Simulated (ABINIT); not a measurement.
Planning a run of ABINIT 10.8.3 on Sr2MgWO6 (Fm-3m). The input:

```
acell 3*1.0 Angstrom
rprim 
  0.000000000000 4.014636000000 4.014636000000
  4.014636000000 0.000000000000 4.014636000000
  4.014636000000 4.014636000000 0.000000000000
ntypat 4
znucl 38 12 74 8
natom 10
typat 1 1 2 3 4 4 4 4 4 4
xred 
  0.250000000000 0.250000000000 0.250000000000
  0.750000000000 0.750000000000 0.750000000000
  0.500000000000 0.500000000000 0.500000000000
  0.000000000000 -0.000000000000 0.000000000000
  0.757321000000 0.242679000000 0.757321000000
  0.242679000000 0.242679000000 0.757321000000
  0.757321000000 0.757321000000 0.242679000000
  0.757321000000 0.242679000000 0.242679000000
  0.242679000000 0.757321000000 0.242679000000
  0.242679000000 0.757321000000 0.757321000000
pp_dirpath "pseudos"
pseudos "Sr.upf, Mg.upf, W.upf, O.upf"
ecut 38
ngkpt 2 2 2
nshiftk 1
shiftk 0 0 0
kptopt 1
chksymbreak 0
istwfk *1
occopt 1
irdwfk 1
optdriver 3
nband 176
ecuteps 2.6
inclvkb 2
awtr 1
symchi 1
gwcalctyp 1
nfreqre 0
nfreqim 8
gwrpacorr 1
indata_prefix "in"
outdata_prefix "out"
tmpdata_prefix "tmp"
```

```sh
OMP_NUM_THREADS=1 mpirun -n 4 abinit run.abi > log
```

Question: How long will it take on 4 MPI ranks of Arm Neoverse V1, shared host, and how much memory?

It took 69 s; on shared hardware allow 35 s to 2.3 min. Peak host memory was 2.1 GiB.

[Paths, hosts, dates, memory and timing lines, banners, echoed tables and standing remarks are left out of the program output.]

[Logs are printed without paths, hosts, clocks, repeated set-up lines and the standing remarks that a program may print on its own settings, such as how far it seeks lower states.]

[Runs of the session that timed out or met a known fault of the program may be left out.]

[Hosts, paths, dates, database ids (printed as entryN), source tags and the programs' standing remarks are cut or masked in the printed files.]

[G0W0 gaps are taken among the corrected bands and points alone; a level outside them can change the order at an edge.]

[Where the unnamed code stands beside ABINIT at settings called matched, ABINIT's density can come from a denser mesh and the files from another edition; pairs whose starting gaps differed by over 0.03 eV were left out, so agreement reads better than it is.]
